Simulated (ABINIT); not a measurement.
# Quasiparticle gap of Diamond (Fd-3m, 2 atoms a cell) in ABINIT

Aim: the G0W0 gap of Diamond (Fd-3m, 2 atoms a cell) on PBE, step by step.

Calculated with ABINIT 10.8.3; PBE and many-body steps on it, plane waves.

**The experiments to reproduce.**

- Gap 5.47 eV: experimental band gap used as input; bulk crystal (quoted in “Enhanced Electron Emission Performance and Air‐Surface Stability in ScO‐Terminated Diamond for Thermionic Energy Converters”, 2024, pmc:11600692).

- Gap 5.5 eV: band gap, experimental literature value; bulk crystal (quoted in “Fermi level pinning by defects can explain the large reported carbon 1s binding energy variations in diamond”, 2019, arxiv:1902.02958).

### Step 1. The structure

The structure is cubic, space group Fd-3m (No. 227). Conventional cell: a = 3.567 Å, b = 3.567 Å, c = 3.567 Å, α = 90.00°, β = 90.00°, γ = 90.00°. Nearest to C lie 4 C at 1.54 Å.

The cell and positions come from the Crystallography Open Database and are kept as given unless a step says otherwise.

### Step 2. Ground state

This step: ABINIT 10.8.3; DFT, PBE, plane waves, norm-conserving pseudopotentials.

The ground-state density comes first.

Contents of run.abi:

```
acell 3*1.0 Angstrom
rprim 
  -0.000000000000 1.783370000000 1.783370000000
  1.783370000000 -0.000000000000 1.783370000000
  1.783370000000 1.783370000000 0.000000000000
ntypat 1
znucl 6
natom 2
typat 1 1
xred 
  0.000000000000 0.000000000000 -0.000000000000
  0.250000000000 0.250000000000 0.250000000000
pp_dirpath "pseudos"
pseudos "C.upf"
ecut 37
ngkpt 10 10 10
nshiftk 1
shiftk 0 0 0
kptopt 1
chksymbreak 0
nband 9
occopt 1
tolvrs 1e-10
nstep 60
prtwf 0
optforces 0
optstress 0
indata_prefix "in"
outdata_prefix "out"
tmpdata_prefix "tmp"
```

The run is started by

```bash
$ OMP_NUM_THREADS=1 mpirun -n 4 abinit run.abi > log
```

Numbers of over 12 decimals in the logs are rounded to 6 here.

What it wrote:

```text
.Version 10.8.3 of ABINIT. v10.8.2 released Aug 2026.

 Symmetries : space group Fd -3 m (#227); Bravais cF (face-center cubic)
================================================================================
 Values of the parameters that define the memory need of the present run
     intxc =       0    ionmov =       0      iscf =       7    lmnmax =       4
     lnmax =       4     mgfft =      30  mpssoang =       2    mqgrid =    3001
     natom =       2  nloc_mem =       1    nspden =       1   nspinor =       1
    nsppol =       1      nsym =      48    n1xccc =    2501    ntypat =       1
    occopt =       1   xclevel =       2
-    mband =           9        mffmem =           1         mkmem =          12
       mpw =         845          nfft =       27000          nkpt =          47
================================================================================
  Rough estimation (10% accuracy) of disk space for files :
================================================================================

--------------------------------------------------------------------------------
------------- Echo of variables that govern the present computation ------------
--------------------------------------------------------------------------------
 -outvars: echo values of preprocessed input variables --------
            acell      1.8897261259E+00  1.8897261259E+00  1.8897261259E+00 Bohr

      chksymbreak           0
             ecut      3.70000000E+01 Hartree
-          fftalg         312

              ixc     -101130
              kpt      0.00000000E+00  0.00000000E+00  0.00000000E+00
                       1.00000000E-01  0.00000000E+00  0.00000000E+00
                       2.00000000E-01  0.00000000E+00  0.00000000E+00
                       3.00000000E-01  0.00000000E+00  0.00000000E+00
                       4.00000000E-01  0.00000000E+00  0.00000000E+00
                       5.00000000E-01  0.00000000E+00  0.00000000E+00
                       1.00000000E-01  1.00000000E-01  0.00000000E+00
                       2.00000000E-01  1.00000000E-01  0.00000000E+00
                       3.00000000E-01  1.00000000E-01  0.00000000E+00
   [... 36 further rows ...]
                      -3.00000000E-01  4.00000000E-01  2.00000000E-01
                      -3.00000000E-01  5.00000000E-01  2.00000000E-01
         kptrlatt       10    0    0      0   10    0      0    0   10
          kptrlen      4.76601409E+01
P           mkmem          12
            natom           2
            nband           9
            ngfft          30      30      30
             nkpt          47
            nstep          60
             nsym          48
           ntypat           1
              occ      2.000000  2.000000  2.000000  2.000000  0.000000  0.000000
[...]
optforces           0
        optstress           0
            prtwf           0
            rprim     -0.0000000000E+00  1.7833700000E+00  1.7833700000E+00
[...]
spgroup         227

           tolvrs      1.00000000E-10

             xred      0.0000000000E+00  0.0000000000E+00  0.0000000000E+00
[...]
znucl        6.00000

================================================================================

 chkinp: Checking input parameters for consistency.

================================================================================
== DATASET  1 ==================================================================
-   mpi_nproc: 4, omp_nthreads: 1 (-1 if OMP is not activated)

--- !DatasetInfo
iteration_state: {dtset: 1, }
dimensions: {natom: 2, nkpt: 47, mband: 9, nsppol: 1, nspinor: 1, nspden: 1, mpw: 845, }
cutoff_energies: {ecut:  37.0, pawecutdg:  -1.0, }
electrons: {nelect:   8.00000000E+00, charge:   0.00000000E+00, occopt:   1.00000000E+00, tsmear:   1.00000000E-02, }

 Real(R)+Recip(G) space primitive vectors, cartesian coordinates (Bohr,Bohr^-1):
 R(1)=  0.0000000  3.3700809  3.3700809  G(1)= -0.1483644  0.1483644  0.1483644
 R(2)=  3.3700809  0.0000000  3.3700809  G(2)=  0.1483644 -0.1483644  0.1483644
 R(3)=  3.3700809  3.3700809  0.0000000  G(3)=  0.1483644  0.1483644 -0.1483644
 Unit cell volume ucvol=  7.6551017E+01 bohr^3
 Angles (23,13,12)=  6.00000000E+01  6.00000000E+01  6.00000000E+01 degrees

 getcut: wavevector=  0.0000  0.0000  0.0000  ngfft=  30  30  30
         ecut(hartree)=     37.000   => boxcut(ratio)=   2.30135

 getcut : COMMENT -
  Note that boxcut > 2.2 ; recall that boxcut=Gcut(box)/Gcut(sphere) = 2
  is sufficient for exact treatment of convolution.
  Such a large boxcut is a waste : you could raise ecut
  e.g. ecut=   48.989798 Hartrees makes boxcut=2

--- Pseudopotential description ------------------------------------------------
- C Generated using ONCVPSP code by D. R. Hamann
-  6.00000   4.00000  171031                  znucl, zion, pspdat
12 -101130 1 -1 1248                          pspcod,pspxc,lmax,lloc,mmax
     nproj     2     2
  pspatm : epsatm=    4.31346680
         --- l  ekb(1:nproj) -->
[...]
1   -4.199961   -0.877517
 pspatm: atomic psp has been read  and splines computed

   6.90154688E+01                                ecore*ucvol(ha*bohr**3)
--------------------------------------------------------------------------------

_setup2: Arith. and geom. avg. npw (full set) are     822.485     822.457

================================================================================

--- !BeginCycle
iteration_state: {dtset: 1, }
solver: {iscf: 7, nstep: 60, nline: 4, wfoptalg: 0, }
tolerances: {tolvrs: 1.00E-10, }

     iter   Etot(hartree)      deltaE(h)  residm     vres2
 ETOT  1  -12.022012644239    -1.202E+01 1.536E-01 4.594E+01
 ETOT  2  -12.037397158723    -1.538E-02 8.428E-03 1.506E-01
 ETOT  3  -12.037407731185    -1.057E-05 4.063E-03 4.423E-03
 ETOT  4  -12.037408007989    -2.768E-07 3.688E-03 5.608E-05
 ETOT  5  -12.037408010338    -2.349E-09 8.736E-04 9.324E-08
 ETOT  6  -12.037408010340    -2.011E-12 3.766E-04 3.376E-10
 ETOT  7  -12.037408010340     9.415E-14 1.630E-04 1.540E-12

 At SCF step    7       vres2   =  1.54E-12 < tolvrs=  1.00E-10 =>converged.

--- !ResultsGS
iteration_state: {dtset: 1, }
comment   : Summary of ground state results
lattice_vectors:
- [ -0.0000000,   3.3700809,   3.3700809, ]
- [  3.3700809,  -0.0000000,   3.3700809, ]
- [  3.3700809,   3.3700809,   0.0000000, ]
lattice_lengths: [   4.76601,    4.76601,    4.76601, ]
lattice_angles: [ 60.000,  60.000,  60.000, ] # degrees, (23, 13, 12)
lattice_volume:   7.6551017E+01
convergence: {deltae:  9.415E-14, res2:  1.540E-12, residm:  1.630E-04, diffor:  0.000E+00, }
etotal    :  -1.20374080E+01
entropy   :   0.00000000E+00
fermie    :   3.78251972E-01
cartesian_stress_tensor: null
pressure_GPa: null
xred      :
- [  0.0000E+00,   0.0000E+00,   0.0000E+00,  C]
- [  2.5000E-01,   2.5000E-01,   2.5000E-01,  C]
cartesian_forces: null
force_length_stats: {min: null, max: null, mean: null, }

 Integrated electronic density in atomic spheres:
 ------------------------------------------------
 Atom  Sphere_radius  Integrated_density
    1        2.00000          4.70847033
    2        2.00000          4.67055731
================================================================================

 ----iterations are completed or convergence reached----

 Mean square residual over all n,k,spin=   13.101E-07; max=  16.296E-05
 reduced coordinates (array xred) for    2 atoms
       0.000000000000      0.000000000000      0.000000000000
       0.250000000000      0.250000000000      0.250000000000
 rms dE/dt=  0.0000E+00; max dE/dt=  0.0000E+00; dE/dt below (all hartree)
    1       0.000000000000      0.000000000000      0.000000000000
    2       0.000000000000      0.000000000000      0.000000000000

 cartesian coordinates (angstrom) at end:
    1      0.000000     0.000000     0.000000
    2      0.891685     0.891685     0.891685
 length scales=  1.889726125908  1.889726125908  1.889726125908 bohr
              =  1.000000000000  1.000000000000  1.000000000000 angstroms
 prteigrs : about to open file out_EIG
 Fermi (or HOMO) energy (hartree) =   0.37825   Average Vxc (hartree)=  -0.49368
 Eigenvalues (hartree) for nkpt=  47  k points:
 kpt#   1, nband=  9, wtk=  0.00100, kpt=  0.0000  0.0000  0.0000 (reduced coord)
  -0.41145    0.37825    0.37825    0.37825    0.58499    0.58499    0.58499    0.86809
   1.08739
 prteigrs : prtvol=0 or 1, do not print more k-points.

--- !EnergyTerms
iteration_state     : {dtset: 1, }
comment             : Components of total free energy in Hartree
kinetic             :  8.47301406351088E+00
hartree             :  9.65946945363361E-01
xc                  : -4.34005573698495E+00
Ewald energy        : -1.27873442426994E+01
psp_core            :  9.01561743076947E-01
local_psp           : -4.68416309048939E+00
non_local_psp       : -5.66367692117671E-01
total_energy        : -1.20374080103402E+01
total_energy_eV     : -3.27554558769834E+02
band_energy         :  3.84676948223958E-01

== END DATASET(S) ==============================================================
================================================================================

 -outvars: echo values of variables after computation  --------
           etotal     -1.2037408010E+01
            nband           9
             nkpt          47
          spgroup         227
 [... the other variables as echoed above ...]

 Calculation completed.
```

It took 3.9 s on 4 MPI ranks of Arm Neoverse V1, shared host; peak memory 0.24 GiB.

Numbers from this step:

```yaml
total_energy: -327.5546 eV
gap: 4.229 eV
k_of_the_valence_top: 0, 0, 0
k_of_the_conduction_bottom: 0.4, 0.4, 0
least_direct_gap: 5.626 eV
```

The gap is indirect, with the least direct gap 1.40 eV higher.

(Part 1 of 3 ends here.)

[Paths, hosts, dates, memory and timing lines, banners, echoed tables and standing remarks are left out of the program output.]

[Logs are printed without paths, hosts, clocks, repeated set-up lines and the standing remarks that a program may print on its own settings, such as how far it seeks lower states.]

[Runs of the session that timed out or met a known fault of the program may be left out.]

[Hosts, paths, dates, database ids (printed as entryN), source tags and the programs' standing remarks are cut or masked in the printed files.]

[G0W0 gaps are taken among the corrected bands and points alone; a level outside them can change the order at an edge.]

[Where the unnamed code stands beside ABINIT at settings called matched, ABINIT's density can come from a denser mesh and the files from another edition; pairs whose starting gaps differed by over 0.03 eV were left out, so agreement reads better than it is.]
